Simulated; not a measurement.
# Charge state −3 of V_Ga in GaN (P6_3mc)

Wanted: the geometry of V_Ga at charge −3 in GaN (P6_3mc), and the states that it brings. We take a cell of 72 host atoms with 1 Ga taken out.

Method: plane-wave PAW DFT, r2SCAN and HSE06; relaxation and single points of a defect supercell at fixed charge in a uniform background.

This is a report of a sequence of runs, with most program output left out.

## 1. The structure

The cell holds 71 atoms: 35 Ga and 36 N. Its edges and angles: a = 9.550 Å, b = 9.550 Å, c = 10.368 Å, α = 90.0°, β = 90.0°, γ = 120.0°. It derives from GaN (space group P6_3mc). Nearest the centre at fractional (0.444, 0.556, 0.500): N11 at 1.95 Å, N42 at 1.95 Å, N34 at 1.95 Å, N39 at 1.95 Å, Ga13 at 3.18 Å, Ga44 at 3.18 Å, Ga36 at 3.18 Å, Ga9 at 3.18 Å. The cell carries charge −3.

As a file:

```xyz
71
Lattice="9.5498 0.0000 0.0000 -4.7749 8.2704 0.0000 0.0000 0.0000 10.3677" Properties=species:S:1:pos:R:3 pbc="T T T"
Ga    1.5916    0.9189    2.5873
Ga    0.0000    1.8378    5.1792
N     1.5916    0.9189    4.5405
N     0.0000    1.8378    1.9486
Ga    1.5916    0.9189    7.7711
Ga    0.0000    1.8378   10.3630
N     1.5916    0.9189    9.7243
N     0.0000    1.8378    7.1324
Ga    0.0000    3.6757    2.5873
Ga   -1.5917    4.5947    5.1792
N     0.0000    3.6757    4.5405
N    -1.5917    4.5947    1.9486
Ga    0.0000    3.6757    7.7711
Ga   -1.5917    4.5947   10.3630
N     0.0000    3.6757    9.7243
N    -1.5917    4.5947    7.1324
Ga   -1.5917    6.4325    2.5873
Ga   -3.1833    7.3515    5.1792
N    -1.5917    6.4325    4.5405
N    -3.1833    7.3515    1.9486
Ga   -1.5917    6.4325    7.7711
Ga   -3.1833    7.3515   10.3630
N    -1.5917    6.4325    9.7243
N    -3.1833    7.3515    7.1324
Ga    4.7750    0.9189    2.5873
Ga    3.1832    1.8378    5.1792
N     4.7750    0.9189    4.5405
N     3.1832    1.8378    1.9486
Ga    4.7750    0.9189    7.7711
Ga    3.1832    1.8378   10.3630
N     4.7750    0.9189    9.7243
N     3.1832    1.8378    7.1324
Ga    3.1833    3.6757    2.5873
N     3.1833    3.6757    4.5405
N     1.5916    4.5947    1.9486
Ga    3.1833    3.6757    7.7711
Ga    1.5916    4.5947   10.3630
N     3.1833    3.6757    9.7243
N     1.5916    4.5947    7.1324
Ga    1.5917    6.4325    2.5873
Ga    0.0000    7.3515    5.1792
N     1.5917    6.4325    4.5405
N     0.0000    7.3515    1.9486
Ga    1.5917    6.4325    7.7711
Ga    0.0000    7.3515   10.3630
N     1.5917    6.4325    9.7243
N     0.0000    7.3515    7.1324
Ga    7.9582    0.9189    2.5873
Ga    6.3666    1.8378    5.1792
N     7.9582    0.9189    4.5405
N     6.3666    1.8378    1.9486
Ga    7.9582    0.9189    7.7711
Ga    6.3666    1.8378   10.3630
N     7.9582    0.9189    9.7243
N     6.3666    1.8378    7.1324
Ga    6.3666    3.6757    2.5873
Ga    4.7749    4.5947    5.1792
N     6.3666    3.6757    4.5405
N     4.7749    4.5947    1.9486
Ga    6.3666    3.6757    7.7711
Ga    4.7749    4.5947   10.3630
N     6.3666    3.6757    9.7243
N     4.7749    4.5947    7.1324
Ga    4.7749    6.4325    2.5873
Ga    3.1833    7.3515    5.1792
N     4.7749    6.4325    4.5405
N     3.1833    7.3515    1.9486
Ga    4.7749    6.4325    7.7711
Ga    3.1833    7.3515   10.3630
N     4.7749    6.4325    9.7243
N     3.1833    7.3515    7.1324
```

Known beforehand: the electronic dielectric constant, (5.83, 5.83, 6.02), and the static one, (10.10, 10.10, 11.19), computed on the host (DFPT, PBEsol).

The cell's shortest repeat is 9.5 Å.

## 2. Geometry, r2SCAN

Each atom starts 0.05 Å or so off its site in a random direction: a symmetric start keeps its symmetry, and would miss off-centre moves and Jahn–Teller distortions. Forces are taken at one point at (¼, ¼, ¼). The cell holds 3 electrons more than the neutral one, with a uniform background that keeps it neutral on the whole.

qm3.relax/input.yaml

```yaml
crystal:
  lattice:
    - [3.18327261, 0.0, 0.0]
    - [-1.5916363, 2.75679494, 0.0]
    - [0.0, 0.0, 5.18383173]
  atoms:
    - { symbol: Ga, position: [0.666667, 0.333333, 0.499106] }
    - { symbol: Ga, position: [0.333333, 0.666667, 0.999106] }
    - { symbol: "N", position: [0.666667, 0.333333, 0.875894] }
    - { symbol: "N", position: [0.333333, 0.666667, 0.375894] }
  supercell: [3, 3, 2]
  defects: [{ vacancy: 33 }]
total_charge: -3
basis:
  ecutwfc: 500
  xc_grid: 2
hamiltonian:
  xc: r2scan
  pseudopotentials: { kind: paw, paw: { folder: soft_1 } }
kpoints:
  mp_grid: { grid: [1, 1, 1], shift: [0.25, 0.25, 0.25] }
scf:
  occupations: { method: fixed }
  max_iter: 80
output:
  forces: true
  charged_corrections:
    epsilon: [5.83, 5.83, 6.02]
    static_epsilon: [10.1, 10.1, 11.19]
    defect_position: [0.444444, 0.555556, 0.499553]
relax:
  f_tol: 0.02
  max_steps: 60
  random_displacement: { amplitude: 0.05, seed: 3550 }
checkpoint:
  write: "../qm3.relax.run"
  compress: false
  write_wavefunctions: true
  write_every: 100000
```

Started as:

```console
> dft run input.yaml --threads 32 --pin off --max-ram 84787MiB --backend cuda --events-out ev --progress --plain --runs-dir out --max-vram 78GiB
```

It took 6.2 s on 1 × NVIDIA GB200 with 32 threads of Arm Neoverse V2, shared host; peak memory 1.7 GiB.

Relaxation path:

```
step  energy less that of the first step (eV)  largest force component (eV/Å)
   1                                   0.0000                          2.9990
   2                                  -3.0728                          1.2638
   3                                  -3.7037                          0.4714
   4                                  -3.8389                          0.4915
   5                                  -3.8765                          0.0158
   6                                  -3.8765                          0.0165
```

The atoms that moved most (Å, from the sites as typed, ahead of the random displacement, the mean shift of all atoms taken out):

```
atom      dx      dy      dz  length
 N39   0.003  -0.003   0.172   0.172
 N42  -0.004   0.128  -0.052   0.138
 N11  -0.112  -0.058  -0.052   0.136
 N34   0.101  -0.058  -0.050   0.127
 Ga2   0.011   0.062  -0.017   0.065
Ga57  -0.058  -0.020  -0.018   0.063
Ga65  -0.047  -0.039  -0.018   0.063
Ga26  -0.011   0.059  -0.018   0.063
```

The largest force component ends at 0.0165 eV/Å, within the tolerance of 0.02 eV/Å. The energy fell by 3.88 eV, counted from the randomly displaced start.

The atoms nearest to the centre after the run:

```
atom  distance (Å)
 N11         2.076
 N34         2.079
 N42         2.082
 N39         2.125
 Ga9         3.112
Ga40         3.115
Ga13         3.118
Ga44         3.120
 Ga2         3.122
Ga10         3.123
Ga41         3.125
Ga33         3.126
Ga36         3.127
Ga65         3.129
Ga26         3.132
Ga57         3.134
```

## 3. Single point

The relaxed structure is kept and the sampling changed to a 2×2×2 shifted mesh. This run also reports how far each state near the gap is spread.

The sampling is now a 2×2×2 shifted mesh.

qm3.semi/input.yaml

```yaml
crystal:
  checkpoint: "../qm3.relax.run"
  host: checkpoint
total_charge: -3
basis:
  ecutwfc: 500
  xc_grid: 2
hamiltonian:
  xc: r2scan
  pseudopotentials: { kind: paw, paw: { folder: soft_1 } }
kpoints:
  mp_grid: { grid: [2, 2, 2], shift: [0.5, 0.5, 0.5] }
scf:
  occupations: { method: fermi_dirac, width: 0.01 }
  max_iter: 80
output:
  forces: true
  charged_corrections:
    epsilon: [5.83, 5.83, 6.02]
    static_epsilon: [10.1, 10.1, 11.19]
    defect_position: [0.444444, 0.555556, 0.499553]
  eigenvalues: true
  eigenstates: { localisation: true }
checkpoint:
  read: "../qm3.relax.run"
  write: "../qm3.semi.run"
  compress: false
  write_wavefunctions: false
  write_every: 100000
```

Run time: 3.4 s. Hardware: 1 × NVIDIA GB200 with 32 threads; peak memory 1.6 GiB.

Under r2SCAN at a 2×2×2 shifted mesh the largest force component on this structure is 0.09 eV/Å.

States next to the filling edge at the first k-point, on the run's own zero (eigenstates.tsv). The participation number counts the atoms that a state is spread over, of 71; bands count from 0.

```
spin  band  energy (eV)  occupation  participation  largest share on  share
both   313        8.724        2.00           39.2               N11   0.07
both   314        8.815        2.00           34.2               N42   0.07
both   315        9.133        2.00            9.8               N34   0.18
both   316        9.625        2.00            7.1               N11   0.25
both   317        9.928        2.00            5.8               N39   0.34
both   318       10.159        2.00            5.2               N34   0.36
both   319       13.005        0.00           65.9               N54   0.02
both   320       13.731        0.00           57.4               N62   0.03
both   321       13.877        0.00           58.6               N35   0.03
both   322       14.033        0.00           62.0              Ga48   0.03
both   323       14.062        0.00           60.9              Ga22   0.03
```

Under r2SCAN at the first k-point of a 2×2×2 shifted mesh, the highest filled state is spread over 5 of 71 atoms, and the lowest empty one, 2.85 eV above it, is spread over 66 of 71 atoms.

## 4. Geometry, HSE06

A change of functional changes the forces, most of all where a carrier localises, so the structure is relaxed again under HSE06.

The sampling is now one point at (¼, ¼, ¼).

qm3.hrelax/input.yaml

```yaml
crystal:
  checkpoint: "../qm3.relax.run"
  host: checkpoint
total_charge: -3
basis:
  ecutwfc: 420
  xc_grid: 2
hamiltonian:
  xc: hse06
  pseudopotentials: { kind: paw, paw: { folder: soft_1 } }
kpoints:
  mp_grid: { grid: [1, 1, 1], shift: [0.25, 0.25, 0.25] }
scf:
  occupations: { method: fixed }
  max_iter: 80
output:
  forces: true
  charged_corrections:
    epsilon: [5.83, 5.83, 6.02]
    static_epsilon: [10.1, 10.1, 11.19]
    defect_position: [0.444444, 0.555556, 0.499553]
relax:
  f_tol: 0.03
  max_steps: 40
  escape_saddle: false
checkpoint:
  write: "../qm3.hrelax.run"
  compress: false
  write_wavefunctions: true
  write_every: 100000
```

It took 16 s on 1 × NVIDIA GB200 with 32 threads; peak memory 2.4 GiB; 64 s of CPU time.

Relaxation path:

```
step  energy less that of the first step (eV)  largest force component (eV/Å)
   1                                   0.0000                          0.0946
   2                                  -0.0026                          0.0303
   3                                  -0.0030                          0.0181
```

The atoms that moved most (Å):

```
atom      dx      dy      dz  length
 N39   0.001   0.000   0.022   0.022
 N11  -0.009  -0.007  -0.006   0.013
 N42   0.000   0.010  -0.005   0.011
 N34   0.007  -0.004  -0.006   0.010
Ga36   0.003  -0.001   0.005   0.006
Ga44   0.001   0.004   0.004   0.005
```

The largest force component ends at 0.0181 eV/Å, within the tolerance of 0.03 eV/Å. The energy fell by 0.00 eV.

Neighbours of the ideal centre at the end:

```
atom  distance (Å)
 N11         2.089
 N34         2.089
 N42         2.094
 N39         2.148
 Ga9         3.117
Ga40         3.120
Ga13         3.123
Ga10         3.125
 Ga2         3.125
Ga44         3.125
Ga41         3.127
Ga33         3.130
Ga65         3.131
Ga26         3.132
Ga36         3.133
Ga57         3.135
```

## 5. Single point

This run also reports how far each state near the gap is spread.

qm3.hyb/input.yaml

```yaml
crystal:
  checkpoint: "../qm3.hrelax.run"
  host: checkpoint
total_charge: -3
basis:
  ecutwfc: 420
  xc_grid: 2
hamiltonian:
  xc: hse06
  pseudopotentials: { kind: paw, paw: { folder: soft_1 } }
kpoints:
  mp_grid: { grid: [1, 1, 1], shift: [0.25, 0.25, 0.25] }
scf:
  occupations: { method: fermi_dirac, width: 0.01 }
  max_iter: 80
output:
  forces: true
  charged_corrections:
    epsilon: [5.83, 5.83, 6.02]
    static_epsilon: [10.1, 10.1, 11.19]
    defect_position: [0.444444, 0.555556, 0.499553]
  eigenvalues: true
  eigenstates: { localisation: true }
checkpoint:
  read: "../qm3.hrelax.run"
  write: "../qm3.hyb.run"
  compress: false
  write_wavefunctions: false
  write_every: 100000
```

Elapsed: 6.5 s, on 1 × NVIDIA GB200 with 32 threads; peak memory 2.4 GiB; 36 s of CPU time.

Under HSE06 at one point at (¼, ¼, ¼), the highest filled state is spread over 5 of 71 atoms, and the lowest empty one, 3.77 eV above it, is spread over 66 of 71 atoms.

From the caveats of place-levels on the HSE06 run of this state at one point at (¼, ¼, ¼), each cut to its opening words:

- charge −3: how wide its charge is, is not read beside other atoms or cores, and a band state would take no correction
- charge −3: its alignment with the host at atomic sites is doubtful: the mean over the far sites moves by +0.1304 eV from their farther parts to their nearer, more than [...]

## 6. Summary of results

```
charge                                                                    : −3
total moment                                                              : none, the run has no spin polarisation
energy gained in the first finished relaxation of this state as set up    : 3.88 eV, from the randomly displaced start
largest displacement from the ideal sites (HSE06)                         : 0.19 Å, counted against the far atoms
atoms nearest to the centre (HSE06)                                       : N 2.09, N 2.09, N 2.09, N 2.15, Ga 3.12, Ga 3.12, Ga 3.12, Ga 3.12, Ga 3.13, Ga 3.13, Ga 3.13, Ga 3.13, Ga 3.13, Ga 3.13 Å
correction by place-levels, image charge and alignment (HSE06)            : 2.80 eV
highest filled state at the first k-point (r2SCAN, 2×2×2 shifted mesh)    : spread over 5 of 71 atoms
lowest empty state at the first k-point (r2SCAN, 2×2×2 shifted mesh)      : 2.85 eV above it, spread over 66 of 71 atoms
highest filled state at the first k-point (HSE06, one point at (¼, ¼, ¼)) : spread over 5 of 71 atoms
lowest empty state at the first k-point (HSE06, one point at (¼, ¼, ¼))   : 3.77 eV above it, spread over 66 of 71 atoms
```

**Reading.** At charge −3 the cell relaxes by 3.88 eV from its start (a figure that depends in part on that start) in its first finished relaxation; after the last one (HSE06) atoms stand up to 0.19 Å from the ideal sites; at the first k-point (r2SCAN, 2×2×2 shifted mesh) the highest filled state is spread over 5 of 71 atoms and the lowest empty one lies 2.85 eV above it. place-levels (HSE06) holds charge −3 at 0 μB, and puts (−2/−3) at 2.39 eV above the valence top, with a gap of 3.20 eV. The energy fell by 3.877 eV from the randomly displaced start; against the sites as typed, N39 ends farthest off, by 0.17 Å, once the mean shift is taken out. Under HSE06, first to last step the energy falls by 0.003 eV; the largest move, 0.022 Å, is that of N39. Limits (HSE06 results): one k-point off the zone centre stands for the whole zone.

[Logs are printed without paths, hosts, clocks, repeated set-up lines and the standing remarks that a program may print on its own settings, such as how far it seeks lower states.]

[Hosts, paths, dates, database ids (printed as entryN), source tags and the programs' standing remarks are cut or masked in the printed files.]

[A defect's name tells the site on which it was built; relaxed atoms can leave that site.]

[For some hosts the program warned that the k-mesh of the response run may be too coarse for force constants and the static dielectric constant; such warnings are not shown here.]
